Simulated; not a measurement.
# Charge state 0 of vanadium_Si in SiC (P6_3mc), part 2 of 2

One charge state (0) of a substitutional impurity in SiC (P6_3mc), run in a cell of 108 host atoms with 1 Si taken out and 1 V put in.

Plane-wave PAW DFT, r2SCAN; relaxation and single points of a defect supercell.

So far: Starting point; Relaxation, r2SCAN.

**2. Relaxation, r2SCAN (continued)**

Level of this step: plane-wave PAW DFT, r2SCAN; relaxation of all atoms of a defect supercell; PAW set soft_1.

The steps of the relaxation:

| step | energy less that of the first step (eV) | largest force component (eV/Å) |
| --- | --- | --- |
| 1 | 0.0000 | 2.3930 |
| 2 | -2.9532 | 1.1388 |
| 3 | -3.8489 | 0.1843 |
| 4 | -3.8481 | 0.2802 |
| 5 | -3.8586 | 0.0170 |

Relaxation step 4 was tried and not accepted.

The atoms that moved most (Å, from the sites as typed, ahead of the random displacement, the mean shift of all atoms taken out):

| atom | dx | dy | dz | length |
| --- | --- | --- | --- | --- |
| C104 | -0.022 | 0.011 | -0.080 | 0.084 |
| C71 | -0.069 | 0.042 | 0.012 | 0.081 |
| C107 | 0.058 | 0.009 | 0.039 | 0.071 |
| C59 | 0.022 | -0.053 | 0.037 | 0.068 |
| Si62 | -0.024 | 0.013 | -0.017 | 0.032 |
| V101 | -0.019 | 0.013 | -0.014 | 0.026 |
| Si77 | -0.011 | 0.019 | -0.005 | 0.022 |
| Si65 | -0.020 | 0.002 | -0.005 | 0.021 |

The largest force component ends at 0.0170 eV/Å, within the tolerance of 0.02 eV/Å. The energy fell by 3.86 eV, counted from the randomly displaced start.

Neighbours of V101 at the end:

| atom | distance (Å) |
| --- | --- |
| C71 | 1.949 |
| C104 | 1.960 |
| C107 | 1.966 |
| C59 | 1.966 |
| Si5 | 3.079 |
| Si77 | 3.080 |
| Si65 | 3.080 |
| Si53 | 3.081 |
| Si98 | 3.087 |
| Si63 | 3.087 |
| Si62 | 3.088 |
| Si50 | 3.090 |
| Si29 | 3.100 |
| Si89 | 3.102 |
| Si51 | 3.118 |
| Si99 | 3.118 |

**3. Single point on the relaxed structure**

Defect states can disperse in a cell of this size, so the energy is taken again at a 2×2×2 shifted mesh, on the relaxed structure. This run also reports how far each state near the gap is spread, and the spin density at the nuclei.

The sampling is now a 2×2×2 shifted mesh.

File q0_M1.point/input.yaml:

```yaml
crystal:
  checkpoint: "../q0_M1.relax.run"
  host: checkpoint
basis:
  ecutwfc: 500
  xc_grid: 2
hamiltonian:
  xc: r2scan
  pseudopotentials: { kind: paw, paw: { folder: soft_1 } }
kpoints:
  mp_grid: { grid: [2, 2, 2], shift: [0.5, 0.5, 0.5] }
magnetization:
  spin_polarized: true
  initial_magnetization: 1
  spin_locking: { lock_magnetization: hard }
scf:
  occupations: { method: fermi_dirac, width: 0.01 }
  max_iter: 60
output:
  forces: true
  eigenvalues: true
  charged_corrections:
    epsilon: [7.09, 7.09, 7.35]
    static_epsilon: [10.43, 10.43, 10.95]
    defect_position: [0.666667, 0.666667, 0.499722]
  eigenstates: { localisation: true }
  populations: true
  efg: {}
  band_densities: [{ bands: [v1, v1] }, { bands: [c1, c1] }]
  write_density: true
  write_potential: true
  volumetric_format: npy
  elf: true
checkpoint:
  read: "../q0_M1.relax.run"
  write: "../q0_M1.point.run"
  compress: false
  write_wavefunctions: false
  write_every: 100000
```

The run is started by

```sh
$ dft run input.yaml --threads 4 --pin off --max-ram 15073MiB --backend cpu --events-out ev --progress --plain --runs-dir out
```

Numbers of over 12 decimals in the logs are rounded to 6 here.

The log of the run:

```text
[...]
crystal.checkpoint: the structure is that of <dir>, a `relax` run, at its step 5: its result, under r2scan at a charge of 0 e; 108 atoms read, 0 with a starting moment; crystal.structure_sha256 for this input is
[...]
Crystal: 108 atoms, lattice volume = 1116.095 Å³
Basis set: ecut = 500 eV, 28399 PW (Γ), exchange–correlation on 144×144×240 points (8 copies of the dense FFT grid, shifted against one another)
Bands: 329, of which v1, the nominal top of the filled ones, is band 221 counted from 1 (220 counted from 0)
Symmetry: 1 space group operations
[...]
k-points: 4 of 8 (time reversal used)
[...]
Stability of the state it starts from, as read at its close in the collinear treatment: not read, because the mixer in use, unlike msr1, does not test its closes by its own steps (another_mixer); its run was given moments
Starting moments: Σ|m| = 1 μB on 108 of 108 sites; this step starts from the density that it was given
[...]
SCF iter  10: F=-50407.779365 eV  HF=-50407.779365 eV  |F-HF|=1.59e-8  |Δ(HF+E_count)|=   4.84e-8  Δρ=1.08e-6 (↑8.29e-7 ↓1.08e-6)  dr2=2.52e-8  dr2_τ=3.26e-10  dr2_m=1.01e-9  M=1.000 μB ∫|m|=1.300 μB  ethr=2.27e-11  ⟨swp⟩=11.9  Hψ=15024  notcnv=0
SCF 1 converged in 10 iterations: F = -50407.779365 eV  dr2 = 2.52e-8
[...]
this state was not tested for a lower state beside it, because the mixer in use, unlike msr1, does not test its closes by its own steps (another_mixer; see scf.mixing.algorithm and scf.lower_state_search)
SCF converged after 10 iterations
Magnetization: 1.0000 μB (221.0000 up, 220.0000 down)
Absolute magnetization: 1.3001 μB (∫|ρ↑−ρ↓|, with the PAW one-centre terms)
[...]
Per-site moments (μB) at R_I (Å): [(3.2647563182707265e-7, 0.776245), (1.956119122439796e-5, 0.775726), (0.000244934, 0.776626), [... 105 left out ...]
Free energy (F): -50407.779365 eV
[...]
Internal energy: -50407.779365 eV  (E = F + TS)
E sigma→0 (E₀):  -50407.779365 eV
Fermi energy:    10.891848 (↑ 10.891848, ↓ 10.554503) eV
[...]
--- Forces (eV/Å), atoms counted from 1 ---
  atom   1  Si     0.03945416    -0.02281014     0.03497014
  atom   2  Si    -0.04118626     0.03491861     0.03087860
  [... 2 atoms left out ...]
  atom   5  Si    -0.07663411    -0.08744199    -0.01279110
  [... 23 atoms left out ...]
  atom  29  Si     0.11755881    -0.03640097    -0.00949235
  [... 23 atoms left out ...]
  atom  53  Si     0.03969234     0.10150205    -0.02167492
  [... 5 atoms left out ...]
  atom  59  C     -0.25878901    -0.07464912    -0.10981219
  [... 3 atoms left out ...]
  atom  63  Si     0.03106227    -0.01396493     0.01043215
  [... 7 atoms left out ...]
  atom  71  C     -0.13777420     0.06175843    -0.03375528
  [... 17 atoms left out ...]
  atom  89  Si     0.08539965    -0.08264580    -0.01600788
  [... 11 atoms left out ...]
  atom 101  V      0.24491217    -0.15177940     0.16281504
  [... 2 atoms left out ...]
  atom 104  C      0.07670326    -0.02927516    -0.09992876
  [... 2 atoms left out ...]
  atom 107  C     -0.06161083     0.25660676    -0.12670890
  [... 1 atom left out ...]
  max |Σ_I F_I| component: 7.89e-2 eV/Å
--- PAW observables at the nuclei: V_zz in 10²¹ V/m², potentials from the cell's mean, atoms counted from 1 ---
  [... 8 lines on atoms farther from the defect left out ...]
  atom   5  Si V_zz =    +0.754744   η = 0.3030   by run symmetry: allowed
            electrostatic potential = -1361.407321 V   contact ρ = 12850.782240 e/Å³   contact ρ_s (e/Å³): all electrons +0.000353, valence +0.000469
  [... 46 lines on atoms farther from the defect left out ...]
  atom  29  Si V_zz =    -0.383310   η = 0.0595   by run symmetry: allowed
[...]
atom  53  Si V_zz =    +0.751031   η = 0.2807   by run symmetry: allowed
[...]
atom  59  C  V_zz =    -0.950501   η = 0.5600   by run symmetry: allowed
[...]
atom  63  Si V_zz =    +0.748782   η = 0.3398   by run symmetry: allowed
[...]
atom  71  C  V_zz =    -1.041195   η = 0.4451   by run symmetry: allowed
[...]
atom  89  Si V_zz =    -0.378824   η = 0.0210   by run symmetry: allowed
[...]
atom 101  V  V_zz =    +7.231142   η = 0.2689   by run symmetry: allowed
[...]
atom 104  C  V_zz =    -1.009998   η = 0.4402   by run symmetry: allowed
[...]
atom 107  C  V_zz =    -0.953407   η = 0.5571   by run symmetry: allowed
[...]
--- Band table (eV; the first three rows and the last of 8) ---
[...]
[... further k-points left out ...]
--- Löwdin populations: 108 sites ---
  site symbol       q [e]    m [muB]
     0     Si      2.9326     0.0000
     1     Si      2.9342     0.0001
  [... 2 atoms left out ...]
     4     Si      2.9570     0.0007
  [... 23 atoms left out ...]
    28     Si      2.9576     0.0122
  [... 23 atoms left out ...]
    52     Si      2.9569     0.0007
  [... 5 atoms left out ...]
    58      C      4.9890    -0.0360
  [... 3 atoms left out ...]
    62     Si      2.9550     0.0009
  [... 7 atoms left out ...]
    70      C      4.9880    -0.0364
  [... 17 atoms left out ...]
    88     Si      2.9577     0.0124
  [... 11 atoms left out ...]
   100      V     11.8084     1.0390
  [... 2 atoms left out ...]
   103      C      4.9987    -0.0293
  [... 2 atoms left out ...]
   106      C      4.9892    -0.0361
  [... 1 atom left out ...]
  spilling = 0.009932 (of n_electrons = 441.000000)
--- Band densities, each state counted as filled ---
  window                                       electrons  max residual (eV)  cut levels
  bands: [v1, v1]                    1.000000 + 1.000000             1.3e-4           0
  bands: [c1, c1]                    1.000000 + 1.000000             1.2e-4           0
```

Run time: 8.5 min. Hardware: 4 threads of Arm Neoverse V1, shared host; peak memory 9.2 GiB; 32 min of CPU time.

In the SCF lines HF is the Harris–Foulkes energy and dr2 the Hartree energy of the density residual, in eV; the loop may stop once dr2 is under the threshold and the program's other checks hold. Hψ counts applications of the Hamiltonian.

Under r2SCAN at a 2×2×2 shifted mesh the largest force component on this structure is 0.26 eV/Å, so it isn't at rest in these settings.

States next to the filling edge at the first k-point, on the run's own zero (eigenstates.tsv). The participation number counts the atoms that a state is spread over, of 108; bands count from 0.

| spin | band | energy (eV) | occupation | participation | largest share on | share |
| --- | --- | --- | --- | --- | --- | --- |
| down | 214 | 8.761 | 1.00 | 59.3 | C71 | 0.05 |
| down | 215 | 8.825 | 1.00 | 70.3 | C8 | 0.03 |
| down | 216 | 8.961 | 1.00 | 74.1 | V101 | 0.03 |
| down | 217 | 8.986 | 1.00 | 75.1 | C34 | 0.02 |
| down | 218 | 9.047 | 1.00 | 77.6 | C103 | 0.02 |
| down | 219 | 9.178 | 1.00 | 80.5 | C10 | 0.02 |
| down | 220 | 11.972 | 0.00 | 2.5 | V101 | 0.62 |
| down | 221 | 12.042 | 0.00 | 22.0 | V101 | 0.19 |
| down | 222 | 12.164 | 0.00 | 24.2 | V101 | 0.18 |
| down | 223 | 12.432 | 0.00 | 18.6 | V101 | 0.21 |
| down | 224 | 12.531 | 0.00 | 39.0 | V101 | 0.12 |
| up | 215 | 8.817 | 1.00 | 70.0 | C8 | 0.03 |
| up | 216 | 8.945 | 1.00 | 75.3 | V101 | 0.03 |
| up | 217 | 8.975 | 1.00 | 75.7 | C94 | 0.02 |
| up | 218 | 9.041 | 1.00 | 76.5 | C103 | 0.02 |
| up | 219 | 9.171 | 1.00 | 79.7 | C10 | 0.02 |
| up | 220 | 10.588 | 1.00 | 2.1 | V101 | 0.69 |
| up | 221 | 11.351 | 0.00 | 2.1 | V101 | 0.69 |
| up | 222 | 11.864 | 0.00 | 12.4 | V101 | 0.26 |
| up | 223 | 12.001 | 0.00 | 11.6 | V101 | 0.27 |
| up | 224 | 12.444 | 0.00 | 16.6 | V101 | 0.23 |
| up | 225 | 12.485 | 0.00 | 43.9 | V101 | 0.11 |

Under r2SCAN at the first k-point of a 2×2×2 shifted mesh, the highest filled state is spin up, spread over 2 of 108 atoms, and the lowest empty one, 0.76 eV above it, is spin up, spread over 2 of 108 atoms.

Löwdin populations of the atoms near the centre, and their excess over far atoms of the same element, which can also hold differences between inequivalent host sites (the log counts sites from 0):

| atom | distance from the centre (Å) | electrons | excess |
| --- | --- | --- | --- |
| V101 | 0.03 | 11.808 | - |
| C59 | 1.94 | 4.989 | 0.012 |
| C107 | 1.95 | 4.989 | 0.012 |
| C71 | 1.97 | 4.988 | 0.011 |
| C104 | 1.97 | 4.999 | 0.021 |
| Si53 | 3.07 | 2.957 | 0.015 |
| Si89 | 3.08 | 2.958 | 0.016 |
| Si29 | 3.08 | 2.958 | 0.016 |

The largest moments in the atoms' spheres: V101 0.75, C71 -0.02, C107 -0.02, C59 -0.02, C104 -0.02, Si77 0.00 μB.

Contact couplings A = (2/3) μ0 ge μB gN μN ρs / (2S h), for each element's most abundant magnetic isotope:

| atom | isotope | distance from the centre (Å) | contact spin density (e/Å³) | A (MHz) |
| --- | --- | --- | --- | --- |
| V101 | 51V | 0.03 | -0.360 | -62.9 |
| Si99 | 29Si | 3.10 | 0.215 | -28.4 |
| Si51 | 29Si | 3.10 | 0.212 | -28.0 |
| Si89 | 29Si | 3.08 | 0.204 | -26.8 |
| Si77 | 29Si | 3.11 | 0.203 | -26.8 |
| Si29 | 29Si | 3.08 | 0.200 | -26.3 |
| Si65 | 29Si | 3.10 | 0.199 | -26.2 |
| C107 | 13C | 1.95 | -0.0956 | -15.9 |
| C59 | 13C | 1.94 | -0.0953 | -15.9 |
| C71 | 13C | 1.97 | -0.0917 | -15.3 |

Spin density in the ac plane at fractional y = 0.667, through the centre, with atoms of Si and C and V within 0.45 Å of it.

Ten even steps from '_' (-0.25 × 1e-1 e/Å³) to '@' (7.29 × 1e-1 e/Å³), each cell a mean:
```
____________________________________________________
____________________________________________________
____________________________________________________
____________________________________________________
____________________________________________________
____________________________________________________
____________________________________________________
____________________________________________________
____________________________________________________
____________________________________________________
________________________________..__________________
______________________________--%%@@==..____________
________________________________::**++--____________
____________________________________________________
____________________________________________________
____________________________________________________
____________________________________________________
____________________________________________________
____________________________________________________
____________________________________________________
____________________________________________________
____________________________________________________
____________________________________________________
____________________________________________________
```
Columns run along a (9.2 Å), rows up along c (15.1 Å). Atoms in or near the plane, at fractional coordinates: Si at (0.00, 0.50), Si at (0.00, 0.00), C at (0.00, 0.87), C at (0.00, 0.37), Si at (0.33, 0.50), Si at (0.33, 0.00), C at (0.33, 0.87), C at (0.33, 0.37), V at (0.67, 0.50), Si at (0.67, 0.00), C at (0.67, 0.87), C at (0.67, 0.37).

Valence density in the ac plane at fractional y = 0.667, through the centre, with atoms of Si and C and V within 0.45 Å of it. It is the smooth field of the valence electrons, not physical close to the nuclei.

Ten steps, logarithmic in the rise over the least value, from '0' (0 e/Å³) to '9' (11 e/Å³), each cell a mean:
```
22211122222211122222211222
44210123443200124443100134
55421235555321245554312345
55432234554322345554322345
22221222222211222222211222
00112210000122100000122100
00233321001233310001233210
01234321001344321002344310
00122210000122210001222210
00112110000111110000122110
12233322222222224542233322
12333332112333358996333331
22211122222211148985211222
44210123443200124442100134
55421235554321245554211345
55432245554322345554322345
22221222222211223332211222
00112210000122110000122100
00233321001233310001233210
01234321001344321002344310
00122210000122210001222210
00112110000122110001122110
12233322222233322122333222
12333332112333332123333331
```
Columns run along a (9.2 Å), rows up along c (15.1 Å). Atoms in or near the plane, at fractional coordinates: Si at (0.00, 0.50), Si at (0.00, 0.00), C at (0.00, 0.87), C at (0.00, 0.37), Si at (0.33, 0.50), Si at (0.33, 0.00), C at (0.33, 0.87), C at (0.33, 0.37), V at (0.67, 0.50), Si at (0.67, 0.00), C at (0.67, 0.87), C at (0.67, 0.37).

ELF in the ac plane at fractional y = 0.667, through the centre, with atoms of Si and C and V within 0.45 Å of it. It is the smooth field of the valence electrons, not physical close to the nuclei.

Values, 13 rows by 16 columns, each cell a mean:
```
0.65 0.48 0.24 0.30 0.54 0.66 0.55 0.31 0.24 0.47 0.64 0.60 0.39 0.22 0.38 0.60
0.44 0.76 0.42 0.55 0.72 0.39 0.71 0.57 0.41 0.75 0.46 0.59 0.70 0.35 0.69 0.61
0.38 0.42 0.37 0.39 0.41 0.38 0.41 0.39 0.36 0.42 0.39 0.40 0.41 0.35 0.41 0.40
0.05 0.38 0.75 0.68 0.23 0.04 0.23 0.67 0.75 0.39 0.06 0.12 0.54 0.78 0.56 0.11
0.07 0.33 0.59 0.54 0.22 0.06 0.22 0.53 0.59 0.35 0.08 0.13 0.44 0.60 0.45 0.12
0.20 0.45 0.53 0.52 0.37 0.19 0.37 0.50 0.51 0.25 0.18 0.16 0.41 0.57 0.50 0.30
0.36 0.53 0.54 0.57 0.44 0.36 0.44 0.57 0.38 0.35 0.66 0.59 0.25 0.50 0.57 0.38
0.70 0.62 0.20 0.35 0.71 0.69 0.70 0.32 0.22 0.51 0.55 0.55 0.40 0.17 0.49 0.72
0.51 0.73 0.43 0.57 0.70 0.46 0.70 0.55 0.44 0.73 0.49 0.61 0.67 0.37 0.69 0.61
0.09 0.23 0.49 0.42 0.16 0.09 0.15 0.42 0.47 0.23 0.13 0.13 0.32 0.51 0.32 0.11
0.08 0.49 0.84 0.77 0.31 0.06 0.31 0.77 0.83 0.48 0.09 0.16 0.65 0.85 0.65 0.16
0.09 0.25 0.41 0.37 0.18 0.08 0.18 0.37 0.40 0.24 0.09 0.13 0.31 0.42 0.31 0.12
0.31 0.66 0.68 0.71 0.54 0.28 0.54 0.70 0.68 0.66 0.31 0.41 0.71 0.67 0.71 0.40
```
Columns run along a (9.2 Å), rows up along c (15.1 Å). Atoms in or near the plane, at fractional coordinates: Si at (0.00, 0.50), Si at (0.00, 0.00), C at (0.00, 0.87), C at (0.00, 0.37), Si at (0.33, 0.50), Si at (0.33, 0.00), C at (0.33, 0.87), C at (0.33, 0.37), V at (0.67, 0.50), Si at (0.67, 0.00), C at (0.67, 0.87), C at (0.67, 0.37).

From the caveats of place-levels on the r2SCAN run of this state at a 2×2×2 shifted mesh, each cut to its opening words:

- charge 0 (1 μB): flagged: stability check not made

**4. Results**

* charge: 0
* total moment: 1.00 μB, locked in the input
* energy gained in the first finished relaxation of this state as set up: 3.86 eV, from the randomly displaced start
* largest displacement from the ideal sites: 0.08 Å
* neighbours of V101: C 1.95, C 1.96, C 1.97, C 1.97, Si 3.08, Si 3.08, Si 3.08, Si 3.08, Si 3.09, Si 3.09, Si 3.09, Si 3.09, Si 3.10, Si 3.10 Å
* move of V101 off its site: 0.03 Å
* highest filled state at the first k-point: spin up, spread over 2 of 108 atoms
* lowest empty state at the first k-point: 0.76 eV above it, spin up, spread over 2 of 108 atoms
* largest moment in an atom's sphere: 0.75 μB on V101

At charge 0 the cell relaxes by 3.86 eV from its start (a figure that depends in part on that start) in its first finished relaxation; after the last one (r2SCAN) atoms stand up to 0.08 Å from the ideal sites; at the first k-point the highest filled state is spread over 2 of 108 atoms and the lowest empty one lies 0.76 eV above it. place-levels (r2SCAN) holds charge 0 at 1 μB, and puts (+1/0) at 1.04 eV and (0/−1) at 1.79 eV above the valence top, with a gap of 2.37 eV. The energy fell by 3.859 eV from the randomly displaced start; against the sites as typed, C104 ends farthest off, by 0.08 Å, once the mean shift is taken out. Limits: r2SCAN makes the gap too small and tends to spread out bound carriers; force components of up to 0.26 eV/Å remain in a run at the final settings.

[Logs are printed without paths, hosts, clocks, repeated set-up lines and the standing remarks that a program may print on its own settings, such as how far it seeks lower states.]

[Hosts, paths, dates, database ids (printed as entryN), source tags and the programs' standing remarks are cut or masked in the printed files.]

[A defect's name tells the site on which it was built; relaxed atoms can leave that site.]

[For some hosts the program warned that the k-mesh of the response run may be too coarse for force constants and the static dielectric constant; such warnings are not shown here.]
